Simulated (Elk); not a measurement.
**Energy-loss spectra of NaH at finite momentum**

What would EELS show for NaH at finite q?

Method: DFT, PBE, all-electron APW+lo, Dirac cores, scalar-relativistic bands, RPA, finite momentum transfer, in Elk 11.2.3 (patched build).

### Step 1. Starting point

Symmetry: Fm-3m, No. 225, cubic system. Conventional cell: a = 4.880 Å, b = 4.880 Å, c = 4.880 Å, α = 90.00°, β = 90.00°, γ = 90.00°. Na has 6 H at 2.44 Å nearest. H has 6 Na at 2.44 Å nearest. Farther neighbours are not listed.

### Step 2. Ground state

The self-consistent density comes first; it also tells whether there is a gap, which decides the occupations and the need for a Drude term.

This step: DFT, PBE, all-electron APW+lo, Dirac cores, scalar-relativistic bands, ground state (Elk 11.2.3 (patched build)).

elk.in

```
tasks
  0
  120

xctype
  20

nempty
  14

lorbcnd
  .true.

rgkmax
  7.0

swidth
  0.0018375

maxscl
  100

epsengy
  1e-05

sppath
  './'

avec
  0.000000000000 4.610931744087 4.610931744087
  4.610931744087 0.000000000000 4.610931744087
  4.610931744087 4.610931744087 0.000000000000

atoms
  2
  'Na.in'
  1
  0.000000000000 0.000000000000 0.000000000000   0.000 0.000 0.000
  'H.in'
  1
  0.500000000000 0.500000000000 0.500000000000   0.000 0.000 0.000

ngridk
  12 12 12
```

On the command line:

```console
$ OMP_NUM_THREADS=4 elk
```

Numbers of over 12 decimals in the logs are rounded to 6 here.

Log:

```text
┌─────────────────────────┐
│ Elk code version 11.2.3 │
└─────────────────────────┘

All units are atomic (Hartree, Bohr, etc.)

┌─────────────────────────────────────────────────┐
│ Ground-state run starting from atomic densities │
└─────────────────────────────────────────────────┘

Lattice vectors :
   0.000000000       4.610931744       4.610931744
   4.610931744       0.000000000       4.610931744
   4.610931744       4.610931744       0.000000000

Reciprocal lattice vectors :
 -0.6813357534      0.6813357534      0.6813357534
[...]
Charges :
 core                        :    2.000000000
 valence                     :    10.00000000
 interstitial                :    1.213648657
 muffin-tins (core leakage)
  species : 1 (Na)
   atom 1                    :    10.04720257     ( -0.9715865623E-07)
  species : 2 (H)
   atom 1                    :   0.7391487770     (   0.000000000    )
 total in muffin-tins        :    10.78635134
 total calculated charge     :    12.00000180
 total charge                :    12.00000000
 error                       :   0.1803514612E-05

┌──────────────────────────────┐
│ Self-consistent loop stopped │
└──────────────────────────────┘

Wrote STATE.OUT
[key lines of the parts left out:]
total energy                :     -163.03220066384
```

Run time: 9.9 s. Hardware: 4 threads of Arm Neoverse V2, shared host; peak memory 0.09 GiB; 33 s of CPU time.

Read-outs, printed or worked out from the files:

| Item | Value |
| --- | --- |
| total energy | -163.0 Ha |
| Fermi energy | -0.09609 eV |
| DOS at the Fermi level | 2.00e-9 states/eV/cell |
| gap on the k-mesh | 3.711 eV |
| direct gap on the mesh | 4.555 eV |

There is a gap, 3.71 eV on this mesh (points off the mesh can give less).

### Step 3. Loss at finite momentum

The inverse dielectric function at finite momentum is what electrons and inelastic X-rays measure.

This step: DFT, PBE, all-electron APW+lo, Dirac cores, scalar-relativistic bands, RPA, finite momentum transfer (Elk 11.2.3 (patched build)).

elk.in: that of step 2 with these lines changed.

```diff
@@ -1,4 +1,12 @@
 tasks
-  0
-  120
+  320
+
+fxctype
+  1
+
+gmaxrf
+  2.2
+
+vecql
+  0.250000000000 0.000000000000 0.000000000000
 
@@ -17,9 +25,7 @@
 swidth
-  0.0018375
+  0.0073499
 
-maxscl
-  100
-
-epsengy
-  1e-05
+wplot
+  400 100 0
+  0.0 1.10248
```

On the command line:

```console
$ OMP_NUM_THREADS=4 elk
```

Log:

```text
┌─────────────────────────────────┐
│ Elk code version 11.2.3 started │
└─────────────────────────────────┘

Info(readinput): the functional depends on the density's gradient
 muffin-tin radial points multiplied by    2.00000
 (not where nrmtscf is given)

┌────────────────────┐
│ Current task : 320 │
└────────────────────┘

Info(tddftlr):
 Dielectric tensor written to EPSILON_TDDFT.OUT
 Inverse written to EPSINV_TDDFT.OUT
 q-vector (lattice coordinates) :
  0.2500000000       0.000000000       0.000000000
 q-vector length :   0.2950270355

┌──────────────────┐
│ Elk code stopped │
└──────────────────┘
```

Run time: 54 s. Hardware: 4 threads; peak memory 0.05 GiB; 3.5 min of CPU time.

Read-outs, printed or worked out from the files:

```
centre of weight of the strongest loss peak in the window : 11.64 eV
```

The loss function −Im 1/ε(q,E), q = 0.56 Å⁻¹ has structure finer than the step of the table below, so its rows give means over 1 eV, whole bins alone (the curve runs from 0.075 to 29.9 eV). Peaks (eV: height): 9.6: 1.08, 10.6: 1.11, 12.2: 1.17.

|q| = 0.56 Å⁻¹. The momentum lies along (-0.58, 0.58, 0.58). The loss function −Im 1/ε(q,E), q = 0.56 Å⁻¹ by energy loss; means over each step:

| energy loss (eV) | loss function −Im 1/ε(q,E), q = 0.56 Å⁻¹ |
| --- | --- |
| 1 | 0.00206 |
| 2 | 0.00454 |
| 3 | 0.00833 |
| 4 | 0.0218 |
| 5 | 0.0706 |
| 6 | 0.139 |
| 7 | 0.293 |
| 8 | 0.519 |
| 9 | 0.778 |
| 10 | 0.957 |
| 11 | 1.04 |
| 12 | 1.12 |
| 13 | 0.943 |
| 14 | 0.827 |
| 15 | 0.674 |
| 16 | 0.427 |
| 17 | 0.295 |
| 18 | 0.188 |
| 19 | 0.161 |
| 20 | 0.154 |
| 21 | 0.170 |
| 22 | 0.155 |
| 23 | 0.125 |
| 24 | 0.106 |
| 25 | 0.0879 |
| 26 | 0.0827 |
| 27 | 0.126 |
| 28 | 0.114 |
| 29 | 0.0892 |

### Step 4. Results

| Item | Value |
| --- | --- |
| centre of weight of the strongest loss peak in the window (loss at finite momentum, q = 0.56 per Å) | 11.6 eV |

What this shows: At q = 0.56 Å⁻¹ the loss function has distinct maxima near 9.6 eV, 10.6 eV, 12.2 eV and 13.3 eV. Heights and fine structure depend on the k-mesh and the broadening typed. The window ends at 30 eV, and stronger loss can lie above it. Excitons are missing, and the PBE gap shifts the onset of loss.

[Machine, clock and banner lines and Python warnings are left out of the logs.]

[Logs are printed without paths, hosts, clocks, repeated set-up lines and the standing remarks that a program may print on its own settings, such as how far it seeks lower states.]

[Hosts, paths, dates, database ids (printed as entryN), source tags and the programs' standing remarks are cut or masked in the printed files.]
